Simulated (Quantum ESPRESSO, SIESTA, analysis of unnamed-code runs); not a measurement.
# Levels of V_O (site 2) in ZrO2 (P2_1/c), rung by rung (SIESTA)

Question: at which Fermi levels does V_O (site 2) in ZrO2 (P2_1/c) change its charge, and how much of the answer depends on the basis and the k-points? The model is a cell of 96 host atoms with 1 O taken out.

Calculated with SIESTA 5.4.2; SIESTA numerical-orbital DFT, PBEsol, DZP basis, PseudoDojo 0.4.1 potentials converted to PSML; charged supercells in a uniform background, point-charge correction with alignment at far sites.

Most raw output is cut from this account.

## Step 1: Starting point

The cell holds 95 atoms: 32 Zr and 63 O. Cell: a = 10.318 Å, b = 10.502 Å, c = 10.601 Å, α = 90.0°, β = 99.5°, γ = 90.0°. It derives from ZrO2 (space group P2_1/c). Nearest the centre at fractional (0.724, 0.371, 0.491): Zr51 at 2.16 Å, Zr49 at 2.19 Å, Zr61 at 2.24 Å, Zr87 at 2.25 Å, O71 at 2.55 Å, O66 at 2.60 Å, O56 at 2.65 Å, O67 at 2.65 Å.

The host's dielectric constants go in as inputs: principal values (4.97, 5.42, 5.43) for the electrons alone, principal values (16.75, 21.22, 23.28) with the ions, from a response run on this crystal (DFPT, PBEsol, Quantum ESPRESSO) at that run's own cell.

The cell's shortest repeat is 10.3 Å.

## Step 2: The host's cell

The cell is relaxed in the program that runs the defects, since a lattice taken from elsewhere would leave a stress that the defect's energy picks up.

Input file host.fdf:

```
SystemName                      ZrO2
SystemLabel                     host
NumberOfSpecies                 2
NumberOfAtoms                   12
%block ChemicalSpeciesLabel
  1   40 Zr
  2    8 O
%endblock ChemicalSpeciesLabel
LatticeConstant                 1.0 Ang
%block LatticeVectors
     5.153987800     0.000000000     0.000000000
     0.000000000     5.228108700     0.000000000
    -0.873866000     0.000000000     5.257567800
%endblock LatticeVectors
AtomicCoordinatesFormat         Fractional
%block AtomicCoordinatesAndAtomicSpecies
     0.723690830     0.957853430     0.790402410  1
     0.723690830     0.542146570     0.290402410  1
     0.276309170     0.457853430     0.709597590  1
     0.276309170     0.042146570     0.209597590  1
     0.069208600     0.166288060     0.843828130  2
     0.069208600     0.333711940     0.343828130  2
     0.550696970     0.257420440     0.021395670  2
     0.449303030     0.757420440     0.478604330  2
     0.550696970     0.242579560     0.521395670  2
     0.449303030     0.742579560     0.978604330  2
     0.930791400     0.666288060     0.656171870  2
     0.930791400     0.833711940     0.156171870  2
%endblock AtomicCoordinatesAndAtomicSpecies
%block kgrid.MonkhorstPack
    5   0   0  0.00
    0   5   0  0.00
    0   0   4  0.00
%endblock kgrid.MonkhorstPack
XC.Functional                   GGA
XC.Authors                      PBEsol
PAO.BasisSize                   DZP
PAO.EnergyShift                 0.005 Ry
Mesh.Cutoff                     300 Ry
OccupationFunction              FD
ElectronicTemperature           0.01 eV
MaxSCFIterations                150
SCF.MustConverge                true
SCF.Mixer.Method                Pulay
SCF.Mixer.Weight                0.2
SCF.Mixer.History               10
SCF.DM.Tolerance                1.0e-4
SCF.H.Tolerance                 1.0e-3 eV
WriteForces                     true
Charge.Mulliken                 end
Diag.ParallelOverK              true
MD.TypeOfRun                    Broyden
MD.Steps                        90
MD.MaxForceTol                  0.01 eV/Ang
MD.MaxDispl                     0.15 Ang
WriteCoorStep                   true
AtomCoorFormatOut               Fractional
MD.VariableCell                 true
MD.MaxStressTol                 0.1 GPa
```

Launch:

```sh
> OMP_NUM_THREADS=1 mpirun -n 4 siesta host.fdf > host.out
```

Elapsed: 3.5 min, on 4 MPI ranks of Arm Neoverse V2, shared host; peak memory 0.93 GiB; 14 min of CPU time.

The volume went from 141.67 to 141.63 Å³ (0.0 %) in 27 steps.

The relaxation ends with a largest force of 0.012 eV/Å.

## Step 3: Is the host at rest in this supercell?

The defect-free supercell is relaxed from atoms displaced by 0.05 Å at random. If the crystal tilts or distorts on its own, that energy would otherwise be counted to the defect.

Input file host.fdf:

```
SystemName                      ZrO2
SystemLabel                     host
NumberOfSpecies                 2
NumberOfAtoms                   96
%block ChemicalSpeciesLabel
  1   40 Zr
  2    8 O
%endblock ChemicalSpeciesLabel
LatticeConstant                 1.0 Ang
%block LatticeVectors
    10.318322000    -0.000002000     0.001048000
    -0.000002000    10.502016000     0.000004000
    -1.748416000     0.000004000    10.455782000
%endblock LatticeVectors
AtomicCoordinatesFormat         Fractional
%block AtomicCoordinatesAndAtomicSpecies
     0.365631431     0.478267672     0.394179097  1
     0.360122339     0.266574460     0.144763962  1
     0.141994296     0.227310800     0.351995637  1
     0.141774364     0.017726059     0.103724669  1
[... 86 atom lines left out ...]
     0.772242603     0.626320267     0.508871070  2
     0.727008555     0.877084738     0.738834858  2
     0.775965331     0.621459963     0.763310093  2
     0.720649927     0.874640638     0.990891140  2
     0.958283008     0.825163060     0.832103932  2
     0.963741926     0.927056562     0.581673321  2
%endblock AtomicCoordinatesAndAtomicSpecies
%block kgrid.MonkhorstPack
    1   0   0  0.25
    0   1   0  0.25
    0   0   1  0.25
%endblock kgrid.MonkhorstPack
XC.Functional                   GGA
XC.Authors                      PBEsol
PAO.BasisSize                   DZP
PAO.EnergyShift                 0.005 Ry
Mesh.Cutoff                     300 Ry
OccupationFunction              FD
ElectronicTemperature           0.01 eV
MaxSCFIterations                150
SCF.MustConverge                true
SCF.Mixer.Method                Pulay
SCF.Mixer.Weight                0.2
SCF.Mixer.History               10
SCF.DM.Tolerance                3.0e-4
SCF.H.Tolerance                 3.0e-3 eV
WriteForces                     true
Charge.Mulliken                 end
MD.TypeOfRun                    Broyden
MD.Steps                        90
MD.MaxForceTol                  0.02 eV/Ang
MD.MaxDispl                     0.15 Ang
WriteCoorStep                   true
AtomCoorFormatOut               Fractional
```

Elapsed: 15 min, on 4 MPI ranks; peak memory 2.4 GiB; 59 min of CPU time.

After 12 steps the atoms stand at most 0.02 Å from their symmetric sites, so the symmetric structure holds.

## Step 4: Band edges

Levels are counted from the valence top, which comes from the unit cell, dense mesh; the energy of the host comes from the defect-free supercell at the defects' own k-points, so that the host's part of the sampling error cancels.

Input file host.fdf:

```
SystemName                      ZrO2
SystemLabel                     host
NumberOfSpecies                 2
NumberOfAtoms                   12
%block ChemicalSpeciesLabel
  1   40 Zr
  2    8 O
%endblock ChemicalSpeciesLabel
LatticeConstant                 1.0 Ang
%block LatticeVectors
     5.159161000    -0.000001000     0.000524000
    -0.000001000     5.251008000     0.000002000
    -0.874208000     0.000002000     5.227891000
%endblock LatticeVectors
AtomicCoordinatesFormat         Fractional
%block AtomicCoordinatesAndAtomicSpecies
     0.722101366     0.957508947     0.790158920  1
     0.722102136     0.542493202     0.290158217  1
     0.277897476     0.457506989     0.709841783  1
     0.277896987     0.042493529     0.209841655  1
     0.074768961     0.154814734     0.834546189  2
     0.074769196     0.345186563     0.334546212  2
     0.552396510     0.258023130     0.017318844  2
     0.447602959     0.758023123     0.482681437  2
     0.552396298     0.241977448     0.517318754  2
     0.447602941     0.741977442     0.982681347  2
     0.925230578     0.654814389     0.665453597  2
     0.925230231     0.845186218     0.165453620  2
%endblock AtomicCoordinatesAndAtomicSpecies
%block kgrid.MonkhorstPack
    6   0   0  0.00
    0   6   0  0.00
    0   0   6  0.00
%endblock kgrid.MonkhorstPack
XC.Functional                   GGA
XC.Authors                      PBEsol
PAO.BasisSize                   DZP
PAO.EnergyShift                 0.005 Ry
Mesh.Cutoff                     300 Ry
OccupationFunction              FD
ElectronicTemperature           0.01 eV
MaxSCFIterations                150
SCF.MustConverge                true
SCF.Mixer.Method                Pulay
SCF.Mixer.Weight                0.2
SCF.Mixer.History               10
SCF.DM.Tolerance                1.0e-4
SCF.H.Tolerance                 1.0e-3 eV
WriteForces                     true
Charge.Mulliken                 end
```

Launch:

```sh
> OMP_NUM_THREADS=1 siesta host.fdf > host.out
```

Run time: 94 s. Hardware: 1 MPI rank; peak memory 0.35 GiB.

The gap at this level is 3.29 eV.

Test of the sampling: at one point at (¼, ¼, ¼) the host's energy lies under 1 meV an atom below its value on the primitive cell's dense mesh, close enough for the relaxations.

## Step 5: Relaxing each charge state

Each state starts from the atoms near the defect displaced at random, so that no symmetry of the ideal site is imposed. An odd electron count needs spin polarisation, and the total moment is held fixed to keep the state apart from its neighbours in spin. Basis functions without a nucleus stand at the vacant site, for electrons that may collect there. Charge −1 is shown in full.

Input file defect.fdf:

```
SystemName                      Zr32O63
SystemLabel                     defect
NumberOfSpecies                 3
NumberOfAtoms                   96
%block ChemicalSpeciesLabel
  1   40 Zr
  2    8 O
  3   -8 O_ghost
%endblock ChemicalSpeciesLabel
LatticeConstant                 1.0 Ang
%block LatticeVectors
    10.318322000    -0.000002000     0.001048000
    -0.000002000    10.502016000     0.000004000
    -1.748416000     0.000004000    10.455782000
%endblock LatticeVectors
AtomicCoordinatesFormat         Fractional
%block AtomicCoordinatesAndAtomicSpecies
     0.359852922     0.481219956     0.398754851  1
     0.361051068     0.271246601     0.145079109  1
     0.138948738     0.228753494     0.354920891  1
     0.138948493     0.021246764     0.104920827  1
[... 1 atom line left out ...]
     0.037384598     0.172593282     0.167273106  2
[... 4 atom lines left out ...]
     0.464091549     0.327362694     0.337462015  2
     0.462615115     0.422593109     0.082726810  2
     0.361050683     0.478754474     0.895079460  1
[... 1 atom line left out ...]
     0.138948738     0.228753494     0.854920891  1
[... 3 atom lines left out ...]
     0.276198255     0.129011565     0.508659422  2
[... 4 atom lines left out ...]
     0.466298848     0.425596317     0.584259905  2
     0.361050683     0.978754474     0.395079460  1
[... 4 atom lines left out ...]
     0.037384598     0.672593282     0.167273106  2
[... 10 atom lines left out ...]
     0.037384481     0.577407367     0.917273095  2
[... 1 atom line left out ...]
     0.276198255     0.629011565     0.508659422  2
[... 6 atom lines left out ...]
     0.860107026     0.268935622     0.140904830  1
     0.639972890     0.233406330     0.354904822  1
     0.638948493     0.021246764     0.104920827  1
[... 1 atom line left out ...]
     0.541117115     0.171881849     0.164887133  2
     0.776198255     0.129011565     0.008659422  2
[... 1 atom line left out ...]
     0.776303840     0.121173344     0.253964419  2
     0.961621022     0.327454926     0.337185999  2
     0.962615115     0.422593109     0.082726810  2
[... 1 atom line left out ...]
     0.864286379     0.274370147     0.643859340  1
     0.637159674     0.229926333     0.858870124  1
     0.643111458     0.019059792     0.604331943  1
     0.537384481     0.077407367     0.917273095  2
[... 1 atom line left out ...]
     0.778988363     0.125534906     0.507315817  2
     0.724539592     0.383205074     0.743576904  2
     0.780365259     0.121631167     0.761743828  2
     0.723801471     0.370988721     0.991340674  2
     0.958105516     0.325525826     0.832169335  2
     0.958357047     0.421143553     0.580180022  2
     0.861050683     0.978754474     0.395079460  1
     0.861051068     0.771246601     0.145079109  1
[... 1 atom line left out ...]
     0.640991107     0.520857215     0.109520723  1
     0.537281300     0.582164843     0.417408255  2
     0.537384598     0.672593282     0.167273106  2
     0.776198255     0.629011565     0.008659422  2
[... 2 atom lines left out ...]
     0.723801471     0.870988721     0.491340674  2
     0.962615289     0.827407194     0.332726798  2
[... 3 atom lines left out ...]
     0.638948738     0.728753494     0.854920891  1
[... 1 atom line left out ...]
     0.537384481     0.577407367     0.917273095  2
[... 1 atom line left out ...]
     0.777453711     0.627528907     0.513177760  2
     0.723801480     0.879011561     0.741340718  2
[... 1 atom line left out ...]
     0.723801471     0.870988721     0.991340674  2
[... 2 atom lines left out ...]
     0.723801471     0.370988721     0.491340674  3
%endblock AtomicCoordinatesAndAtomicSpecies
%block kgrid.MonkhorstPack
    1   0   0  0.25
    0   1   0  0.25
    0   0   1  0.25
%endblock kgrid.MonkhorstPack
XC.Functional                   GGA
XC.Authors                      PBEsol
PAO.BasisSize                   DZP
PAO.EnergyShift                 0.005 Ry
Mesh.Cutoff                     300 Ry
NetCharge                       -1.0
Spin                            polarized
%block DM.InitSpin
    49   0.200
    51   0.200
    61   0.200
    71   0.200
    87   0.200
%endblock DM.InitSpin
Spin.Fix                        true
Spin.Total                      1.0
OccupationFunction              FD
ElectronicTemperature           0.01 eV
MaxSCFIterations                150
SCF.MustConverge                true
SCF.Mixer.Method                Pulay
SCF.Mixer.Weight                0.1
SCF.Mixer.History               10
SCF.DM.Tolerance                3.0e-4
SCF.H.Tolerance                 3.0e-3 eV
WriteForces                     true
Charge.Mulliken                 end
SaveRho                         true
SaveElectrostaticPotential      true
Charge.Hirshfeld                end
Charge.Voronoi                  end
MD.TypeOfRun                    Broyden
MD.Steps                        90
MD.MaxForceTol                  0.04 eV/Ang
MD.MaxDispl                     0.15 Ang
WriteCoorStep                   true
AtomCoorFormatOut               Fractional
%block Geometry.Constraints
  atom [96]
%endblock Geometry.Constraints
```

Launch:

```sh
> OMP_NUM_THREADS=1 siesta defect.fdf > defect.out
```

Elapsed: 82 min, on 1 MPI rank; peak memory 2 GiB.

The steps and moves of this run count from the displaced start.

Step by step:

```
step  energy less that of the first step (eV)  largest force (eV/Å)
   0                                   0.0000                1.7379
   1                                  -0.4515                0.7114
   2                                  -0.5960                0.4705
   3                                  -0.6515                0.2850
   4                                  -0.6766                0.1505
   5                                  -0.6888                0.0983
   6                                  -0.6945                0.0723
   7                                  -0.6986                0.0561
   8                                  -0.7015                0.0427
```

The atoms that moved most (Å):

```
atom      dx      dy      dz  length
 O67   0.003  -0.057  -0.075   0.094
 O66  -0.044   0.060   0.009   0.075
Zr63  -0.050   0.036   0.010   0.062
 O58   0.030  -0.010  -0.051   0.060
Zr50   0.004   0.023   0.055   0.060
Zr87  -0.025   0.049   0.023   0.060
 O76   0.007  -0.058   0.001   0.058
 O92   0.013   0.032   0.044   0.056
```

The atoms nearest to the centre after the run:

```
atom  distance (Å)
Zr51         2.134
Zr49         2.150
Zr61         2.221
Zr87         2.259
 O71         2.531
 O66         2.573
 O67         2.599
 O56         2.610
```

Energies on the run's own zero. States near gap, by row:

```
spin  k  band  energy (eV)  filled by count
  up  0   378       -8.073                1
  up  0   379       -7.936                1
  up  0   380       -7.913                1
  up  0   381         -5.7                1
  up  0   382       -4.459                1
  up  0   383       -4.325                0
  up  0   384       -4.169                0
  up  0   385        -4.08                0
  up  0   386       -4.029                0
down  0   377       -8.176                1
down  0   378       -8.073                1
down  0   379       -7.936                1
down  0   380       -7.913                1
down  0   381       -5.628                1
down  0   382       -4.388                0
down  0   383       -4.282                0
down  0   384       -4.096                0
down  0   385       -4.054                0
```

Spin density in the ac plane at fractional y = 0.371, through the centre, with atoms of O within 0.45 Å of it.

Values in units of 1e-2 e/Å³, 13 rows by 16 columns, each cell a mean:
```
 0.0  0.0  0.0  0.0  0.1  0.0  0.0  0.0  0.0  0.0  0.0  0.1  0.2  0.1  0.1  0.0
 0.0  0.0  0.0  0.0  0.0  0.1  0.0  0.0  0.0  0.0  0.0  0.0  0.1  0.3  0.1  0.0
 0.0  0.0  0.0  0.0  0.0  0.0  0.0  0.0  0.0  0.0  0.0  0.0  0.0  0.0  0.0  0.0
 0.0  0.0  0.0  0.0  0.0  0.1  0.1  0.0  0.0  0.0  0.0  0.0  0.0  0.1  0.1  0.1
 0.0  0.0  0.0  0.0  0.1  0.5  0.2  0.0  0.0  0.0  0.1  0.1  0.1  0.2  0.2  0.0
 0.0  0.1  0.1  0.0  0.0  0.1  0.0 -0.1  0.0  0.3  0.4  0.2  0.0  0.0  0.1 -0.1
 0.0  0.0  0.0  0.1  0.1  0.1  0.1  0.0  0.1  0.3  0.4  0.1  0.1  0.7  0.5  0.0
 0.0  0.0  0.1  0.0  0.1  0.4  0.2  0.0  0.0  0.3  0.3  0.1  0.9  2.5  1.1  0.0
 0.1  0.2  0.2  0.0  0.1  0.2  0.1  0.0  0.0  0.2  0.2  0.0  0.4  0.8  0.2 -0.2
 0.1  0.1  0.0 -0.1  0.0  0.0  0.0  0.0  0.0  0.1  0.0 -0.2  0.0  0.1  0.0  0.0
 0.0  0.0  0.0  0.0  0.1  0.2  0.1  0.0  0.0  0.0  0.0  0.0  0.1  0.3  0.1  0.0
 0.0  0.0  0.1  0.0  0.0  0.2  0.1  0.0  0.0  0.1  0.1  0.0  0.1  0.3  0.1  0.0
 0.0  0.0  0.0  0.1  0.0  0.0  0.0  0.0  0.0  0.0  0.0  0.2  0.1  0.0  0.0  0.0
```
Columns run along a (10.3 Å), rows up along c (10.6 Å). Atoms in or near the plane, at fractional coordinates: O at (0.22, 0.24), O at (0.22, 0.49), O at (0.22, 0.74), O at (0.22, 0.99), O at (0.72, 0.25), O at (0.72, 0.74), O at (0.72, 0.99).

Valence density in the ac plane at fractional y = 0.371, through the centre, with atoms of O within 0.45 Å of it. It is the smooth field of the valence electrons, not physical close to the nuclei.

Ten even steps from '0' (0.1 e/Å³) to '9' (5.3 e/Å³), each cell a mean:
```
00001698200000000003995100000
00000121000000000001221000000
10000000000012100000000000012
20000000000135410000000000145
10000122100024200000121000133
00000599300001000002796100000
00001697200000000003995100000
00000121000000000001331000000
00000000000011100000000000011
10000000000024310000000000133
10000123100023200000000000122
00001599300000000000000000000
00001697200000000000000000000
00000121000000000000000000000
10000000000012100000000000012
20000000000036410000000000145
10000122100024200000232000134
00000599300001000002896100010
00001698200000000002884100000
00000122000000000001221000000
00000000000011100000000000011
10000000000023310000000000134
10000123100012100000232000122
00000599300000000002896100000
```
Columns run along a (10.3 Å), rows up along c (10.6 Å). Atoms in or near the plane, at fractional coordinates: O at (0.22, 0.24), O at (0.22, 0.49), O at (0.22, 0.74), O at (0.22, 0.99), O at (0.72, 0.25), O at (0.72, 0.74), O at (0.72, 0.99).

The states that were run, at one point at (¼, ¼, ¼), on 1 MPI rank of Arm Neoverse V2, shared host:

```
charge  moment (μB)    outcome  structures computed  largest displacement of a host atom from its site (Å)  lowest empty less highest filled level (eV)    time
     0            0  converged                   10                                                   0.07                                         1.23  46 min
    +2            0  converged                   12                                                   0.28                                         2.97  61 min
    −1            1  converged                    9                                                   0.06                                         0.07  82 min
    +1            1  converged                   11                                                   0.13                                         0.87   1.6 h
```

Against the host's sites the lattice moves most at charge +2 (0.28 Å); the smallest move among the states is 0.06 Å.

(Part 1 of 2 ends here.)

[Logs are printed without paths, hosts, clocks, repeated set-up lines and the standing remarks that a program may print on its own settings, such as how far it seeks lower states.]

[Hosts, paths, dates, database ids (printed as entryN), source tags and the programs' standing remarks are cut or masked in the printed files.]

[For some hosts the program warned that the k-mesh of the response run may be too coarse for force constants and the static dielectric constant; such warnings are not shown here.]

[Charge tables in the logs are Mulliken or Hirshfeld populations, whose sizes and signs can differ; where basis functions stand at a vacancy, SIESTA counts their charge against the missing atom's valence.]

[In relaxation paths of CP2K, step 0 can be the structure after the first move, since the trajectory file begins there, and the last row can be the final structure solved once more.]

[This study's Quantum ESPRESSO runs used version 7.5.]
